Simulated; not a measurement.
# Bands by layer and vacuum level of the (211) face of bcc Rb (8-atom slab)

Aim: the bands that angle-resolved photoemission would see on the (211) face of bcc Rb (8-atom slab), and the vacuum level.

Method: DFT, PBEsol, plane-wave PAW, default files, scalar-relativistic.

### Step 1. The structure

The cell holds 8 atoms: 8 Rb. Cell: a = 9.295 Å, b = 12.533 Å, c = 32.018 Å, α = 90.0°, β = 90.0°, γ = 160.7°. It derives from Rb. How the cell was made: stoichiometric; both faces alike. Regions: L1, 1 atom (1 Rb); L2, 1 atom (1 Rb); L3, 1 atom (1 Rb); mid, 2 atoms (2 Rb); rest, 3 atoms (3 Rb). Vacuum lies along c.

### Step 2. Relaxation

The cut or typed positions aren't at rest, and spectra shift with geometry, so the relaxation comes first. 2 atoms are held to stand for the bulk.

input.yaml

```yaml
crystal:
  lattice:
    - [9.294840975, 0.0, 0.0]
    - [-11.8297976045, 4.1395668416, 0.0]
    - [0.0, 0.0, 32.0176216763]
  atoms:
    - { symbol: Rb, position: [0.083333333, 0.083333333, 0.750137594] }
    - { symbol: Rb, position: [0.75, 0.25, 0.67866971] }
    - { symbol: Rb, position: [0.416666667, 0.416666667, 0.607201826] }
    - { symbol: Rb, position: [0.083333333, 0.583333333, 0.535733942] }
    - { symbol: Rb, position: [0.75, 0.75, 0.464266058] }
    - { symbol: Rb, position: [0.416666667, 0.916666667, 0.392798174] }
    - { symbol: Rb, position: [0.083333333, 0.083333333, 0.32133029] }
    - { symbol: Rb, position: [0.75, 0.25, 0.249862406] }
kpoints:
  mp_grid: { grid: [10, 10, 1] }
scf:
  occupations: { method: fermi_dirac, width: 0.05 }
  n_extra_bands: 8
hamiltonian:
  xc: pbesol
  pseudopotentials: { kind: paw }
output:
  forces: true
  write_potential: true
  volumetric_format: []
relax:
  f_tol: 0.03
  max_steps: 45
  constraints: [{ sites: [3, 4] }]
```

Command:

```bash
dft run input.yaml --threads 4 --pin off --max-ram 10240MiB --backend cpu --events-out ev --progress --plain --runs-dir out
```

Numbers of over 12 decimals in the logs are rounded to 6 here.

The log of the run:

```text
basis.fft_grid_basis auto: the FFT boxes are laid along the combinations [[1, 1, 0], [-2, -1, 0], [0, 0, 1]] of the cell's own vectors, 4.854, 7.927 and 32.018 Å long. The dense box has 36×54×216 points. Along the cell's own vectors, as sized, it would have 64×90×216, 2.96 times as many. basis.fft_grid_basis: typed keeps the cell's own vectors: state it where this run's energies or levels are differenced outside the  [...]
scf.n_extra_bands = 8 over 36 filled bands (N_el = 72.0): the run solves 44 bands
Engine: dft, x86_64-unknown-linux-gnu
Pseudopotentials: kind: paw
Pseudopotential: Rb, paw, valence charge 9, recommended cutoff 420 eV (normal), Rb.paw
Functional definition: PBEsol
  exchange = pbesol_x
  correlation = pbesol_c
Crystal: 8 atoms, lattice volume = 1231.930 Å³
Basis set: ecut = 420 eV, 24029 PW (Γ), FFT grids on a1+a2, −2a1−a2, a3, exchange–correlation on 72×108×432 points (8 copies of the dense FFT grid, shifted against one another)
Bands: 44, of which v1, the nominal top of the filled ones, is band 36 counted from 1 (35 counted from 0)
Symmetry: 4 space group operations
Space group: P21/m (ITA 11), of the structure as read, at distance tolerance 1.1e-4 Å
k-points: 36 of 100
Non-local potential: Rb, projectors of the file, l = 0: 3, l = 1: 2, l = 2: 2
PAW form: soft (Blöchl's): semilocal exchange-correlation on the pseudo side does not see the compensation charge
PAW frozen core: Rb, regenerated for the run's functional, and the local potential with it (the file was generated under x = pbe(κ = 0.804, μ = 0.219515), c = pbe(β = 0.066725))
PAW one-centre angular grid: Rb, 110 points (default); XC on 64 Gauss nodes
Initial density: superposition of atomic densities (neutral atoms: chi_scale 0, normalization atom), corrected by the library's trained network
Initial wavefunctions: pseudopotential atomic-orbital guess
Functional: x = pbesol(κ = 0.804, μ = 0.123457), c = pbesol(β = 0.046)
SCF iter   1: F=—  HF=-25735.447820 eV  |F-HF|=—  |Δ(HF+E_count)|=         —  Δρ=7.94e-4  dr2=3.23e-1  ethr=1.77e-3  ⟨swp⟩=17.6  Hψ=9095  notcnv=0
preconditioner: auto → LDOS  [metal: Δε(μ)=0.005 eV  Ē_g=1.530 eV  σ=0.050 eV  W_gap=0.02  n_scr=110 (ndim 8)  ℏωp=3.0 eV  f_vac=0.387  D(μ)=8.45/eV (n_scr^D=24)  β→1.0]
SCF iter   2: F=—  HF=-25735.432468 eV  |F-HF|=—  |Δ(HF+E_count)|=   1.54e-2  Δρ=2.48e-4  dr2=2.04e-2  ethr=4.48e-4  ⟨swp⟩=3.4  Hψ=2180  notcnv=0
SCF iter   3: F=—  HF=-25735.432402 eV  |F-HF|=—  |Δ(HF+E_count)|=   6.63e-5  Δρ=1.18e-4  dr2=3.81e-4  ethr=2.83e-5  ⟨swp⟩=1.9  Hψ=1715  notcnv=0
SCF iter   4: F=—  HF=-25735.432444 eV  |F-HF|=—  |Δ(HF+E_count)|=   4.24e-5  Δρ=3.84e-5  dr2=6.68e-5  ethr=5.30e-7  ⟨swp⟩=2.9  Hψ=2737  notcnv=0
iter 5 did not close the SCF: its close was put off for the readings that it lacked (scf_convergence_deferred on its scf_iter line)
SCF iter   5: F=-25735.432441 eV  HF=-25735.432443 eV  |F-HF|=2.58e-6  |Δ(HF+E_count)|=   1.03e-6  Δρ=1.44e-5  dr2=8.92e-6  ethr=9.28e-8  ⟨swp⟩=2.0  Hψ=2561  notcnv=0
SCF iter   6: F=-25735.432443 eV  HF=-25735.432443 eV  |F-HF|=2.54e-7  |Δ(HF+E_count)|=   4.72e-8  Δρ=4.53e-6  dr2=8.28e-7  ethr=1.24e-8  ⟨swp⟩=11.9  Hψ=14222  notcnv=0
SCF 1 converged in 6 iterations: F = -25735.432443 eV  dr2 = 8.28e-7
  greatest PAW one-centre occupation: 0.975 electrons in one spin orbital (limit 2), on the Rb atom at site 7 (counted from 0), in its partial waves of l = 0
relax step   1: F+E_penalty+E_count = -25735.43244287 eV  Δ(F+E_penalty+E_count) = +0.000e0 eV  max|allowed force component| = 3.770e-2 eV/Å  Δτ_max = 0.0000 Å  (6 SCF iters, dr2 threshold 2.25e-5 eV, accepted)
Initial density: handed on by an earlier stage of this run
Initial wavefunctions: those handed on with the density
iter 1 solved again at ethr=7.59e-7 eV; its pass at ethr=3.10e-3 eV (dr2=5.47e-4 eV) is discarded
SCF iter   1: F=—  HF=-25735.434484 eV  |F-HF|=—  |Δ(HF+E_count)|=         —  Δρ=5.12e-5  dr2=2.73e-4  ethr=7.59e-7  ⟨swp⟩=2.9  Hψ=4588  notcnv=0
preconditioner: auto → LDOS  [metal: Δε(μ)=0.021 eV  Ē_g=1.547 eV  σ=0.050 eV  W_gap=0.11  n_scr=110 (ndim 8)  ℏωp=3.0 eV  f_vac=0.388  D(μ)=8.18/eV (n_scr^D=24)  β→1.0]
SCF iter   2: F=—  HF=-25735.434531 eV  |F-HF|=—  |Δ(HF+E_count)|=   4.76e-5  Δρ=1.91e-5  dr2=1.74e-5  ethr=3.79e-7  ⟨swp⟩=1.6  Hψ=1624  notcnv=0
SCF iter   3: F=—  HF=-25735.434879 eV  |F-HF|=—  |Δ(HF+E_count)|=   3.48e-4  Δρ=1.22e-5  dr2=3.08e-6  ethr=2.42e-8  ⟨swp⟩=2.0  Hψ=2630  notcnv=0
SCF iter   4: F=—  HF=-25735.434878 eV  |F-HF|=—  |Δ(HF+E_count)|=   7.65e-7  Δρ=2.45e-6  dr2=2.09e-7  ethr=4.28e-9  ⟨swp⟩=2.0  Hψ=2601  notcnv=0
SCF iter   5: F=-25735.434879 eV  HF=-25735.434879 eV  |F-HF|=8.61e-9  |Δ(HF+E_count)|=   1.06e-7  Δρ=9.80e-7  dr2=3.88e-8  ethr=1.39e-10  ⟨swp⟩=12.2  Hψ=11523  notcnv=0
SCF 2 converged in 5 iterations: F = -25735.434879 eV  dr2 = 3.88e-8
relax step   2: F+E_penalty+E_count = -25735.43487852 eV  Δ(F+E_penalty+E_count) = -2.436e-3 eV  max|allowed force component| = 3.528e-2 eV/Å  Δτ_max = 0.0256 Å  (5 SCF iters, accepted)
SCF iter   1: F=—  HF=-25735.451199 eV  |F-HF|=—  |Δ(HF+E_count)|=         —  Δρ=3.80e-4  dr2=6.97e-3  ethr=2.61e-4  ⟨swp⟩=6.9  Hψ=5449  notcnv=0
preconditioner: auto → LDOS  [metal: Δε(μ)=0.021 eV  Ē_g=1.557 eV  σ=0.050 eV  W_gap=0.10  n_scr=110 (ndim 8)  ℏωp=3.0 eV  f_vac=0.395  D(μ)=7.89/eV (n_scr^D=24)  β→1.0]
SCF iter   2: F=—  HF=-25735.452197 eV  |F-HF|=—  |Δ(HF+E_count)|=   9.99e-4  Δρ=1.80e-4  dr2=5.67e-4  ethr=9.68e-6  ⟨swp⟩=2.0  Hψ=2936  notcnv=0
SCF iter   3: F=—  HF=-25735.452356 eV  |F-HF|=—  |Δ(HF+E_count)|=   1.59e-4  Δρ=1.02e-4  dr2=2.30e-4  ethr=7.88e-7  ⟨swp⟩=2.1  Hψ=2930  notcnv=0
SCF iter   4: F=—  HF=-25735.452307 eV  |F-HF|=—  |Δ(HF+E_count)|=   4.98e-5  Δρ=1.86e-5  dr2=1.54e-5  ethr=3.20e-7  ⟨swp⟩=2.2  Hψ=2710  notcnv=0
SCF iter   5: F=—  HF=-25735.452671 eV  |F-HF|=—  |Δ(HF+E_count)|=   3.65e-4  Δρ=4.79e-6  dr2=7.98e-7  ethr=2.14e-8  ⟨swp⟩=2.6  Hψ=1859  notcnv=0
SCF iter   6: F=—  HF=-25735.452672 eV  |F-HF|=—  |Δ(HF+E_count)|=   2.00e-7  Δρ=1.78e-6  dr2=1.06e-7  ethr=1.39e-10  ⟨swp⟩=12.5  Hψ=12763  notcnv=0
SCF iter   7: F=-25735.452672 eV  HF=-25735.452672 eV  |F-HF|=2.75e-9  |Δ(HF+E_count)|=   2.12e-8  Δρ=5.38e-7  dr2=9.28e-9  ethr=1.39e-10  ⟨swp⟩=10.8  Hψ=10932  notcnv=0
SCF 3 converged in 7 iterations: F = -25735.452672 eV  dr2 = 9.28e-9
relax step   3: F+E_penalty+E_count = -25735.45267164 eV  Δ(F+E_penalty+E_count) = -1.779e-2 eV  max|allowed force component| = 1.327e-2 eV/Å  Δτ_max = 0.1944 Å  (7 SCF iters, accepted)
SCF iter   1: F=—  HF=-25735.458206 eV  |F-HF|=—  |Δ(HF+E_count)|=         —  Δρ=4.64e-4  dr2=2.71e-2  ethr=1.66e-4  ⟨swp⟩=6.9  Hψ=5593  notcnv=0
preconditioner: auto → LDOS  [metal: Δε(μ)=0.005 eV  Ē_g=1.567 eV  σ=0.050 eV  W_gap=0.03  n_scr=110 (ndim 8)  ℏωp=3.0 eV  f_vac=0.404  D(μ)=7.66/eV (n_scr^D=24)  β→1.0]
SCF iter   2: F=—  HF=-25735.458211 eV  |F-HF|=—  |Δ(HF+E_count)|=   5.00e-6  Δρ=2.06e-4  dr2=1.20e-3  ethr=3.76e-5  ⟨swp⟩=1.6  Hψ=1974  notcnv=0
SCF iter   3: F=—  HF=-25735.458527 eV  |F-HF|=—  |Δ(HF+E_count)|=   3.16e-4  Δρ=1.30e-4  dr2=3.39e-4  ethr=1.67e-6  ⟨swp⟩=2.1  Hψ=2628  notcnv=0
SCF iter   4: F=—  HF=-25735.458429 eV  |F-HF|=—  |Δ(HF+E_count)|=   9.86e-5  Δρ=2.48e-5  dr2=2.13e-5  ethr=4.70e-7  ⟨swp⟩=2.0  Hψ=2574  notcnv=0
SCF iter   5: F=—  HF=-25735.458785 eV  |F-HF|=—  |Δ(HF+E_count)|=   3.56e-4  Δρ=7.52e-6  dr2=1.73e-6  ethr=2.96e-8  ⟨swp⟩=3.5  Hψ=2879  notcnv=0
SCF iter   6: F=—  HF=-25735.458785 eV  |F-HF|=—  |Δ(HF+E_count)|=   9.76e-9  Δρ=1.91e-6  dr2=1.01e-7  ethr=2.41e-9  ⟨swp⟩=2.1  Hψ=2652  notcnv=0
SCF iter   7: F=-25735.458785 eV  HF=-25735.458785 eV  |F-HF|=1.44e-9  |Δ(HF+E_count)|=   2.46e-8  Δρ=6.89e-7  dr2=1.16e-8  ethr=1.39e-10  ⟨swp⟩=11.3  Hψ=11553  notcnv=0
SCF 4 converged in 7 iterations: F = -25735.458785 eV  dr2 = 1.16e-8
relax step   4: F+E_penalty+E_count = -25735.45878498 eV  Δ(F+E_penalty+E_count) = -6.113e-3 eV  max|allowed force component| = 1.932e-2 eV/Å  Δτ_max = 0.1958 Å  (7 SCF iters, accepted)
SCF iter   1: F=—  HF=-25735.459779 eV  |F-HF|=—  |Δ(HF+E_count)|=         —  Δρ=1.26e-4  dr2=1.23e-3  ethr=2.67e-5  ⟨swp⟩=5.1  Hψ=4501  notcnv=0
preconditioner: auto → LDOS  [metal: Δε(μ)=0.015 eV  Ē_g=1.567 eV  σ=0.050 eV  W_gap=0.08  n_scr=110 (ndim 8)  ℏωp=3.0 eV  f_vac=0.405  D(μ)=7.71/eV (n_scr^D=24)  β→1.0]
SCF iter   2: F=—  HF=-25735.459847 eV  |F-HF|=—  |Δ(HF+E_count)|=   6.83e-5  Δρ=7.09e-5  dr2=2.52e-4  ethr=1.70e-6  ⟨swp⟩=2.0  Hψ=2600  notcnv=0
SCF iter   3: F=—  HF=-25735.459856 eV  |F-HF|=—  |Δ(HF+E_count)|=   9.05e-6  Δρ=5.50e-5  dr2=5.37e-5  ethr=3.50e-7  ⟨swp⟩=2.1  Hψ=2893  notcnv=0
SCF iter   4: F=—  HF=-25735.460186 eV  |F-HF|=—  |Δ(HF+E_count)|=   3.30e-4  Δρ=5.44e-6  dr2=2.32e-6  ethr=7.45e-8  ⟨swp⟩=2.1  Hψ=2865  notcnv=0
SCF iter   5: F=—  HF=-25735.460186 eV  |F-HF|=—  |Δ(HF+E_count)|=   7.42e-8  Δρ=2.20e-6  dr2=2.59e-7  ethr=3.22e-9  ⟨swp⟩=2.2  Hψ=1737  notcnv=0
SCF iter   6: F=-25735.460186 eV  HF=-25735.460186 eV  |F-HF|=8.12e-9  |Δ(HF+E_count)|=   5.69e-8  Δρ=7.04e-7  dr2=1.50e-8  ethr=1.39e-10  ⟨swp⟩=12.1  Hψ=11473  notcnv=0
SCF 5 converged in 6 iterations: F = -25735.460186 eV  dr2 = 1.50e-8
relax step   5: F+E_penalty+E_count = -25735.46018602 eV  Δ(F+E_penalty+E_count) = -1.401e-3 eV  max|allowed force component| = 8.919e-3 eV/Å  Δτ_max = 0.0642 Å  (6 SCF iters, accepted)
SCF iter   1: F=—  HF=-25735.460329 eV  |F-HF|=—  |Δ(HF+E_count)|=         —  Δρ=8.33e-5  dr2=2.10e-4  ethr=5.80e-6  ⟨swp⟩=4.1  Hψ=4018  notcnv=0
preconditioner: auto → LDOS  [metal: Δε(μ)=0.004 eV  Ē_g=1.565 eV  σ=0.050 eV  W_gap=0.02  n_scr=110 (ndim 8)  ℏωp=3.0 eV  f_vac=0.404  D(μ)=7.69/eV (n_scr^D=24)  β→1.0]
SCF iter   2: F=—  HF=-25735.460373 eV  |F-HF|=—  |Δ(HF+E_count)|=   4.40e-5  Δρ=5.62e-5  dr2=4.86e-5  ethr=2.91e-7  ⟨swp⟩=2.1  Hψ=2826  notcnv=0
SCF iter   3: F=—  HF=-25735.460723 eV  |F-HF|=—  |Δ(HF+E_count)|=   3.50e-4  Δρ=1.79e-5  dr2=9.84e-6  ethr=6.75e-8  ⟨swp⟩=2.0  Hψ=2837  notcnv=0
SCF iter   4: F=—  HF=-25735.460723 eV  |F-HF|=—  |Δ(HF+E_count)|=   4.19e-7  Δρ=5.16e-6  dr2=1.10e-6  ethr=1.37e-8  ⟨swp⟩=2.0  Hψ=2591  notcnv=0
SCF iter   5: F=-25735.460723 eV  HF=-25735.460723 eV  |F-HF|=3.17e-8  |Δ(HF+E_count)|=   1.89e-7  Δρ=1.15e-6  dr2=8.89e-8  ethr=1.39e-10  ⟨swp⟩=11.4  Hψ=13968  notcnv=0
SCF 6 converged in 5 iterations: F = -25735.460723 eV  dr2 = 8.89e-8
relax step   6: F+E_penalty+E_count = -25735.46072345 eV  Δ(F+E_penalty+E_count) = -5.374e-4 eV  max|allowed force component| = 2.449e-3 eV/Å  Δτ_max = 0.0453 Å  (5 SCF iters, accepted)
NSCF: frozen V_eff on 36 k-points
the search or the solves at the SCF's close seem to have found levels that the self-consistency loop had missed (the run counts 1). By its estimate they hold under 1e-12 electrons; where the run keeps them, the occupations were computed again with them
WARN: The output density's exchange-correlation potential varies sharply where the density is thin. Do not read a vacuum level from v_tot or v_xc, or from such a field of the output density. On a cell that repeats whose density bears no net charge and no dipole along the vacuum's axis use v_es (v_loc + v_h of the components); under efield.dipole_correction with no amplitude use v_es + v_field, which holds any externa [...]
SCF converged after 5 iterations
Free energy (F): -25735.460723 eV
Harris-Foulkes:  -25735.460723 eV  (|F-HF|=3.17e-8)
Internal energy: -25735.397732 eV  (E = F + TS)
E sigma→0 (E₀):  -25735.429228 eV
Entropy (-TS):   -0.062991 eV (-7.874 meV/atom)
Fermi energy:    0.276690 eV
--- Per-component energies (eV) ---
  E_band       = -1073.000889
  E_kinetic    = 1526.374481
  E_local      = -18731.636212  (includes V_loc(G=0)·N_el)
  E_nonlocal   = 1401.394278
  E_hartree    = 8054.701125
  E_xc         = -1021.479747
  E_vxc        = -1073.448038  (∫ρ·V_xc dr)
  E_paw        = -20554.244098  (= ΣΔE_a)
  E_vpaw       = -305.069011  (= ΣTr[D̂ρ^β])
  E_aug_tail   = -0.000010  (compensation charges beyond the density's cutoff)
  E_ewald      = 3588.503085
  E_core_change = 0.989366  (= ΣΔE_core)
  E_smearing   = -0.062991  (= −TS)
  E_closure    = -0.000000  (closes the sum)
  Σ components = -25735.460723   (vs F -25735.460723, Δ=0.00e0)
--- Forces (eV/Å), atoms counted from 1 ---
  atom   1  Rb     0.00083372    -0.00136145     0.00171171
  atom   2  Rb     0.00132265    -0.00215987    -0.00046386
  atom   3  Rb    -0.00109210     0.00178339    -0.00244930
  atom   4  Rb     0.00764062    -0.01247709     0.04056955
  atom   5  Rb    -0.00764062     0.01247709    -0.04056955
  atom   6  Rb     0.00109210    -0.00178339     0.00244930
  atom   7  Rb    -0.00132265     0.00215987     0.00046386
  atom   8  Rb    -0.00083372     0.00136145    -0.00171171
  max |Σ_I F_I| component: 2.60e-18 eV/Å
--- Band table (eV; the first three rows and the last of 36) ---
  k-point 0: bands = [... 32 lower, -1.6834, -1.3868, -0.9150, -0.2788, 0.4154, 0.5773, 0.9142, 1.0426, ... 4 higher]
  k-point 1: bands = [... 32 lower, -1.5722, -1.2786, -0.8114, -0.1846, 0.4412, 0.4839, 0.7303, 1.0367, ... 4 higher]
  k-point 2: bands = [... 32 lower, -1.2484, -0.9637, -0.5099, 0.0880, 0.2948, 0.5260, 0.7415, 0.9126, ... 4 higher]
  k-point 35: bands = [... 32 lower, -0.9629, -0.9629, -0.6872, -0.6872, -0.2602, -0.2602, 0.2593, 0.2593, ... 4 higher]
--- Relaxed structure (6 steps of the walk, 6 accepted, 0 SCFs on fresh bases) ---
  F+E_penalty+E_count = -25735.46072345 eV   max|allowed force component| = 2.449e-3 eV/Å
  atoms:
    - { symbol: Rb, position: [0.112138, 0.112138, 0.738652] }
    - { symbol: Rb, position: [0.680177, 0.180177, 0.678623] }
    - { symbol: Rb, position: [0.446562, 0.446562, 0.602111] }
    - { symbol: Rb, position: [0.083333, 0.583333, 0.535734] }
    - { symbol: Rb, position: [0.750000, 0.750000, 0.464266] }
    - { symbol: Rb, position: [0.386772, 0.886772, 0.397889] }
    - { symbol: Rb, position: [0.153156, 0.153156, 0.321377] }
    - { symbol: Rb, position: [0.721195, 0.221195, 0.261348] }
```

The job ended after 4 min (4 threads of Intel Xeon at 2.70GHz, shared host; peak memory 2.4 GiB).

Relaxation path:

| step | energy less that of the first step (eV) | largest force component (eV/Å) |
| --- | --- | --- |
| 1 | 0.0000 | 0.0377 |
| 2 | -0.0024 | 0.0353 |
| 3 | -0.0202 | 0.0133 |
| 4 | -0.0263 | 0.0193 |
| 5 | -0.0277 | 0.0089 |
| 6 | -0.0283 | 0.0024 |

The run keeps the 4 symmetry operations that it works with, so distortions that break them were not tested.

The atoms that moved most (Å):

| atom | dx | dy | dz | length |
| --- | --- | --- | --- | --- |
| Rb1 | -0.073 | 0.119 | -0.368 | 0.393 |
| Rb8 | 0.073 | -0.119 | 0.368 | 0.393 |
| Rb7 | -0.177 | 0.289 | 0.001 | 0.339 |
| Rb2 | 0.177 | -0.289 | -0.001 | 0.339 |
| Rb6 | 0.076 | -0.124 | 0.163 | 0.218 |
| Rb3 | -0.076 | 0.124 | -0.163 | 0.218 |

This step gave:

* free energy: -25735.4607 eV
* energy at zero smearing: -25735.4292 eV
* smearing term TS: 0.06299 eV
* Fermi energy: 0.2767 eV
* symmetry operations: 4
* work function, upper face: 2.159 eV
* work function, lower face: 2.159 eV

The relaxation ends 3.5 meV an atom lower, with a largest force component of 0.0024 eV/Å on the free atoms.

(Continued in part 2 of 3.)

[Logs are printed without paths, hosts, clocks, repeated set-up lines and the standing remarks that a program may print on its own settings, such as how far it seeks lower states.]

[Hosts, paths, dates, database ids (printed as entryN), source tags and the programs' standing remarks are cut or masked in the printed files.]

[Maps of the electrostatic potential energy from the program leave out the sawtooth potential of an applied field or a dipole correction, so their vacuum need not be flat; work functions include it.]
